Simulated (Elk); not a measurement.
# Collinear magnetic orders of NaNiO2 with Elk

Does NaNiO2 prefer parallel or opposed moments, or none?

Method: PBEsol; all-electron APW+lo, Dirac cores, scalar-relativistic bands, in Elk 11.2.3 (patched build).

Experimental background.

“Ordering and Spin Waves in NaNiO2 : A Stacked Quantum Ferromagnet” (2004, arxiv:cond-mat/0409727) reports for NaNiO2, monoclinic Jahn-Teller distorted layered structure, by neutron diffraction (30 g polycrystalline, solid-state synthesis in O2): moment (ordered moment per Ni, approximate) about 1 μB [only stated as consistent with modelling of very weak magnetic Bragg peaks; no refined …].

**1. Set-up**

It takes space group C2/m (No. 12, monoclinic). Conventional cell: a = 5.330 Å, b = 2.860 Å, c = 5.590 Å, α = 90.00°, β = 110.50°, γ = 90.00°. Nearest to Na lie 6 O at 2.29 to 2.34 Å. Ni has 6 O at 1.95 to 2.17 Å nearest. Nearest to O lie 3 Ni at 1.95 to 2.17 Å and 3 Na at 2.29 to 2.34 Å. Farther neighbours and most contacts between anions are not listed.

**2. Run 1 (ferro +)**

The parallel start comes first: it fits the smallest cell, keeps the most symmetry and shows whether parallel moments form.

The last three numbers of an atom's line are a seed field in its sphere. It points against the wanted moment and shrinks by the factor reducebf each loop.

elk.in

```
tasks
  0

xctype
  22

reducebf
  0.6

epsengy
  1e-05

maxscl
  100

rgkmax
  7.0

nempty
  8

swidth
  0.003

lmaxi
  3

spinpol
  .true.

sppath
  './'

avec
  5.03612012213 -2.70230835821 0.00000000000
  5.03612012213 2.70230835821 0.00000000000
  -3.69943984901 0.00000000000 9.89460133585

atoms
  3
  'Na.in'
  1
  0.5000000000 0.5000000000 0.5000000000   0.000000 0.000000 0.000000
  'Ni.in'
  1
  0.0000000000 0.0000000000 0.0000000000   0.000000 0.000000 -0.200000
  'O.in'
  2
  0.2780000000 0.2780000000 0.7950000000   0.000000 0.000000 0.000000
  0.7220000000 0.7220000000 0.2050000000   0.000000 0.000000 0.000000

ngridk
  8 8 4
```

Command:

```
$ OMP_NUM_THREADS=4 elk
```

Numbers of over 12 decimals in the logs are rounded to 6 here.

The program printed:

```text
Warning(init1): few empty states an atom for a second variation :    8.000000000
 they are its basis, with spin, DFT+U, afieldc (12 by default), in Hartree-Fock and RDMFT; 30 and more for pressures
Warning(gndstate): core states of species 2 leak from the muffin-tin :   0.1495094389E-02

--- INFO.OUT ---
┌─────────────────────────┐
│ Elk code version 11.2.3 │
└─────────────────────────┘

All units are atomic (Hartree, Bohr, etc.)

┌─────────────────────────────────────────────────┐
│ Ground-state run starting from atomic densities │
└─────────────────────────────────────────────────┘

Lattice vectors :
   5.036120122      -2.702308358       0.000000000
   5.036120122       2.702308358       0.000000000
  -3.699439849       0.000000000       9.894601336

Reciprocal lattice vectors :
  0.6238120969      -1.162558908      0.2332337859
  0.6238120969       1.162558908      0.2332337859
  -0.000000000       0.000000000      0.6350114667

Unit cell volume      :    269.3142176
Brillouin zone volume :   0.9210438856

Muffin-tin inner radius fraction :   0.1000000000E-01

Nuclei treated as point charges

Species : 1 (Na)
 parameters loaded from : Na.in
 name : sodium
 nuclear charge    :   -11.00000000
 electronic charge :    11.00000000
 atomic mass :    41907.78703
 muffin-tin radius :    2.200000000
 number of radial points in muffin-tin :    793
 inner part over the whole radius :   0.9883648912E-02
 number on inner part of muffin-tin    :    551
 approximate nuclear radius :   0.5574345702E-04
 number of mesh points to nuclear radius :    238
 atomic positions (lattice), magnetic fields (Cartesian) :
  1 :   0.00000000  0.00000000  0.00000000    0.00000000  0.00000000  0.00000000

Species : 2 (Ni)
 parameters loaded from : Ni.in
 name : nickel
 nuclear charge    :   -28.00000000
 electronic charge :    28.00000000
 atomic mass :    106991.5231
 muffin-tin radius :    2.078776700
 number of radial points in muffin-tin :    993
 inner part over the whole radius :   0.9898264122E-02
 number on inner part of muffin-tin    :    698
 approximate nuclear radius :   0.7325707712E-04
 number of mesh points to nuclear radius :    338
 atomic positions (lattice), magnetic fields (Cartesian) :
  1 :   0.50000000  0.50000000  0.50000000    0.00000000  0.00000000 -0.20000000

Species : 3 (O)
 parameters loaded from : O.in
 name : oxygen
 nuclear charge    :   -8.000000000
 electronic charge :    8.000000000
 atomic mass :    29165.12205
 muffin-tin radius :    1.559082525
 number of radial points in muffin-tin :    593
 inner part over the whole radius :   0.9914302347E-02
 number on inner part of muffin-tin    :    406
 approximate nuclear radius :   0.5115538663E-04
 number of mesh points to nuclear radius :    175
 atomic positions (lattice), magnetic fields (Cartesian) :
  1 :  -0.22200000 -0.22200000  0.29500000    0.00000000  0.00000000  0.00000000
  2 :   0.22200000  0.22200000 -0.29500000    0.00000000  0.00000000  0.00000000

Total number of atoms per unit cell :    4
Total muffin-tin volume :    113.9790220
 ratio of muffin-tin to unit cell volume :   0.4232194758

Spin treatment :
 spin-polarised
 global magnetic field (Cartesian) :    0.000000000       0.000000000       0.000000000
 collinear magnetisation in z-direction

Number of Bravais lattice symmetries :    4
Number of crystal symmetries         :    4
Crystal has inversion symmetry
Real symmetric eigensolver will be used

k-point grid :      8     8     4
k-point offset :    0.000000000       0.000000000       0.000000000
k-point set is reduced with full crystal symmetry group
Total number of k-points :       78

Muffin-tin radius times maximum |G+k| :    7.000000000
 using average radius
Maximum |G+k| for APW functions       :    3.785348182
Maximum (1/2)|G+k|²                   :    7.164430429
Maximum |G| for potential and density :    12.00000000
Constant for pseudocharge density :    7
 order of it for each species :   14  14  14
 order of it for pair densities of each species (exact exchange by exxq0 0: 14) :   14  12   5
Radial integration step length :    1

G-vector grid sizes :     24    24    42
Number of G-vectors :     7865

Maximum angular momentum used for
 APW functions            :    8
 outer part of muffin-tin :    6
 inner part of muffin-tin :    3

Total nuclear charge    :   -55.00000000
Total core charge       :    18.00000000
Total valence charge    :    37.00000000
Total excess charge     :    0.000000000
Total electronic charge :    55.00000000

Effective Wigner radius, rₛ :    1.053422671

Number of empty states         :     32
Total number of valence states :    102
Total number of core states    :     18

Third-order local-orbitals added for an l without core states : T
Total number of local-orbitals :     49

Exchange-correlation functional :     22     0     0
 PBEsol, Phys. Rev. Lett. 100, 136406 (2008)
 gradient requirement :    1
 generalised gradient approximation (GGA)

Smearing type :    3
 Fermi-Dirac
Smearing width :   0.3000000000E-02
Effective electronic temperature (K) :    947.3250744

Mixing type :    3
 Broyden mixing, J. Phys. A: Math. Gen. 17, L317 (1984)

Kohn-Sham potential initialised from atomic data

┌──────────────────────────────┐
│ Self-consistent loop started │
└──────────────────────────────┘

┌─────────────────┐
│ Loop number : 1 │
└─────────────────┘

Energies :
 Fermi                       :     0.102508
 sum of occupied eigenvalues :     -1038.4682977796
 electron kinetic            :      1851.1183950680
 core electron kinetic       :      1613.5222844785
 Coulomb                     :     -3590.0279631909
 Coulomb potential           :     -2776.1617060161
 nuclear-nuclear             :     -291.18189229228
 electron-nuclear            :     -3830.9165680661
 Hartree                     :      532.07049716738
 Madelung                    :     -2201.9471101829
 xc potential                :     -113.26449017312
 xc effective B-field        :    -0.164743
 external B-field            :      0.000000
 exchange                    :     -90.075328718744
 correlation                 :     -2.611294
 electron entropic           :    -0.32590781381255E-02
 total energy                :     -1831.5994500249
 (external B-field energy excluded from total)

Density of states at Fermi energy :    120.7644383
 (states/Hartree/unit cell)

Estimated indirect band gap :   0.1218575764E-03
 from k-point 47 to k-point 34
Estimated direct band gap   :   0.1111243373E-02
 at k-point 20

Charges :
 core                        :    18.00000000
 valence                     :    37.00000000
 interstitial                :    4.373965107
 muffin-tins (core leakage)
  species : 1 (Na)
[...]
total in muffin-tins        :    50.62603489
 total calculated charge     :    54.99968936
 total charge                :    55.00000000
 error                       :   0.3106358188E-03

Moments :
 interstitial                :   0.7430639652E-01
 muffin-tins
  species : 1 (Na)
   atom 1                    :   0.8911183328E-02
  species : 2 (Ni)
   atom 1                    :    2.625279836
  species : 3 (O)
   atom 1                    :   0.1456410414
   atom 2                    :   0.1456410414
 total in muffin-tins        :    2.925473102
 total moment                :    2.999779499

┌─────────────────┐
│ Loop number : 2 │
└─────────────────┘

Energies :
 Fermi                       :     0.98881086076597E-01
 sum of occupied eigenvalues :     -1038.5332092786
 electron kinetic            :      1849.3201419694
 core electron kinetic       :      1612.3474333998
 Coulomb                     :     -3590.2959991154
 Coulomb potential           :     -2775.8784108821
 nuclear-nuclear             :     -291.18189229228
 electron-nuclear            :     -3831.7330832725
 Hartree                     :      532.61897644947
 Madelung                    :     -2202.3567936743
 xc potential                :     -111.82430594231
 xc effective B-field        :    -0.162790
 external B-field            :      0.000000
 exchange                    :     -90.086547838695
 correlation                 :     -2.611975
 electron entropic           :    -0.32995346972874E-02
 total energy                :     -1833.6776798390
 (external B-field energy excluded from total)

Density of states at Fermi energy :    122.6448787
 (states/Hartree/unit cell)

Estimated indirect band gap :   0.8960733474E-04
 from k-point 10 to k-point 36
Estimated direct band gap   :   0.9778712873E-03
 at k-point 20

Charges :
 core                        :    18.00000000
 valence                     :    37.00000000
 interstitial                :    4.379572204
 muffin-tins (core leakage)
  species : 1 (Na)
   atom 1                    :    10.11941467     ( -0.9715865801E-07)
  species : 2 (Ni)
   atom 1                    :    25.51960291     (  0.1542662653E-02)
  species : 3 (O)
   atom 1                    :    7.490705106     ( -0.8257863904E-07)
   atom 2                    :    7.490705106     ( -0.8257863904E-07)
 total in muffin-tins        :    50.62042780
 total calculated charge     :    54.99969382
 total charge                :    55.00000000
 error                       :   0.3061760818E-03

Moments :
 interstitial                :   0.7705126932E-01
 muffin-tins
  species : 1 (Na)
   atom 1                    :   0.9256450230E-02
  species : 2 (Ni)
   atom 1                    :    2.608446067
  species : 3 (O)
   atom 1                    :   0.1524871908
   atom 2                    :   0.1524871908
 total in muffin-tins        :    2.922676899
 total moment                :    2.999728168

RMS change in Kohn-Sham potential (target) :    3.383234248     (  0.1000000000E-05)
Absolute change in total energy (target)   :    2.078229814     (  0.1000000000E-04)

[... loops 3 to 19 left out ...]

┌──────────────────┐
│ Loop number : 20 │
└──────────────────┘

Energies :
 Fermi                       :     0.175752
 sum of occupied eigenvalues :     -1033.4779851694
 electron kinetic            :      1855.2048659531
 core electron kinetic       :      1613.5617990020
 Coulomb                     :     -3594.0383786164
 Coulomb potential           :     -2767.3261399895
 nuclear-nuclear             :     -291.18189229228
 electron-nuclear            :     -3847.7612735544
 Hartree                     :      544.90478723026
 Madelung                    :     -2210.3753086217
 xc potential                :     -121.33318017289
 xc effective B-field        :    -0.23530939458421E-01
 external B-field            :      0.000000
 exchange                    :     -90.168520793026
 correlation                 :     -2.632816
 electron entropic           :    -0.10263482773775E-02
 total energy                :     -1831.6358756477
 (external B-field energy excluded from total)

Density of states at Fermi energy :    31.80315059
 (states/Hartree/unit cell)

Estimated indirect band gap :   0.1083453569E-02
 from k-point 62 to k-point 8
Estimated direct band gap   :   0.9409809335E-02
 at k-point 36

Charges :
 core                        :    18.00000000
 valence                     :    37.00000000
 interstitial                :    4.534611001
 muffin-tins (core leakage)
  species : 1 (Na)
   atom 1                    :    10.15497236     ( -0.9715865623E-07)
  species : 2 (Ni)
   atom 1                    :    26.40936402     (  0.1495094199E-02)
  species : 3 (O)
   atom 1                    :    6.950526310     ( -0.8037050181E-07)
   atom 2                    :    6.950526310     ( -0.8037050181E-07)
 total in muffin-tins        :    50.46538900
 total calculated charge     :    54.99981115
 total charge                :    55.00000000
 error                       :   0.1888530062E-03

Moments :
 interstitial                :   0.3686443372E-01
 muffin-tins
  species : 1 (Na)
   atom 1                    :   0.7298357143E-02
  species : 2 (Ni)
   atom 1                    :   0.7359479631
  species : 3 (O)
   atom 1                    :   0.1087137583
   atom 2                    :   0.1087137583
 total in muffin-tins        :   0.9606738368
 total moment                :   0.9975382706

RMS change in Kohn-Sham potential (target) :   0.4120073274E-06 (  0.1000000000E-05)
Absolute change in total energy (target)   :   0.5312590702E-05 (  0.1000000000E-04)

Convergence targets achieved

┌──────────────────┐
│ Loop number : 21 │
└──────────────────┘

Energies :
 Fermi                       :     0.175753
 sum of occupied eigenvalues :     -1033.4779803504
 electron kinetic            :      1855.2048583941
 core electron kinetic       :      1613.5618010092
 Coulomb                     :     -3594.0383671235
 Coulomb potential           :     -2767.3261513506
 nuclear-nuclear             :     -291.18189229228
 electron-nuclear            :     -3847.7612392557
 Hartree                     :      544.90476442440
 Madelung                    :     -2210.3752914482
 xc potential                :     -121.33315655305
 xc effective B-field        :    -0.23530855607491E-01
 external B-field            :      0.000000
 exchange                    :     -90.168519951039
 correlation                 :     -2.632816
 electron entropic           :    -0.10263393835704E-02
 total energy                :     -1831.6358708454
 (external B-field energy excluded from total)

Density of states at Fermi energy :    31.80279156
 (states/Hartree/unit cell)

Estimated indirect band gap :   0.1083637962E-02
 from k-point 62 to k-point 8
Estimated direct band gap   :   0.9409859860E-02
 at k-point 36

Charges :
 core                        :    18.00000000
 valence                     :    37.00000000
 interstitial                :    4.534611075
 muffin-tins (core leakage)
  species : 1 (Na)
   atom 1                    :    10.15497235     ( -0.9715865668E-07)
  species : 2 (Ni)
   atom 1                    :    26.40936306     (  0.1495094389E-02)
  species : 3 (O)
   atom 1                    :    6.950526759     ( -0.8037030508E-07)
   atom 2                    :    6.950526759     ( -0.8037030508E-07)
 total in muffin-tins        :    50.46538892
 total calculated charge     :    54.99981115
 total charge                :    55.00000000
 error                       :   0.1888527810E-03

Moments :
 interstitial                :   0.3686499746E-01
 muffin-tins
  species : 1 (Na)
   atom 1                    :   0.7298347103E-02
  species : 2 (Ni)
   atom 1                    :   0.7359445961
  species : 3 (O)
   atom 1                    :   0.1087149979
   atom 2                    :   0.1087149979
 total in muffin-tins        :   0.9606729390
 total moment                :   0.9975379365

┌──────────────────────────────┐
│ Self-consistent loop stopped │
└──────────────────────────────┘

Warning : core states of species 2 leak from the muffin-tin :   0.1495094389E-02

Wrote STATE.OUT
```

Wall time 2.7 min (4 threads of Arm Neoverse V2, shared host); peak memory 0.35 GiB; 10 min of CPU time.

Spin moment in the muffin-tin sphere by atom:

```tsv
atom	spin moment in the muffin-tin sphere (μB)
Na1	0.007
Ni2	0.736
O3	0.109
O4	0.109
```

Read from the output:

```yaml
density_of_states_at_the_fermi_level: 1.169 states/eV/cell
moment_between_the_spheres: 0.03687 μB
magnetization: 0.9975 μB
final_state: ferromagnetic
```

After 21 cycles the largest moment stands at 0.736 μB.

(Part 1 of 3 ends here.)

[Logs and program files are shortened in this print: banners, set-up blocks, solver, clock and traceback lines can be left out without a mark of their own.]

[Logs are printed without paths, hosts, clocks, repeated set-up lines and the standing remarks that a program may print on its own settings, such as how far it seeks lower states.]

[Hosts, paths, dates, database ids (printed as entryN), source tags and the programs' standing remarks are cut or masked in the printed files.]

[Where a cell is said to come from a database of computed structures, the database is the Materials Project.]
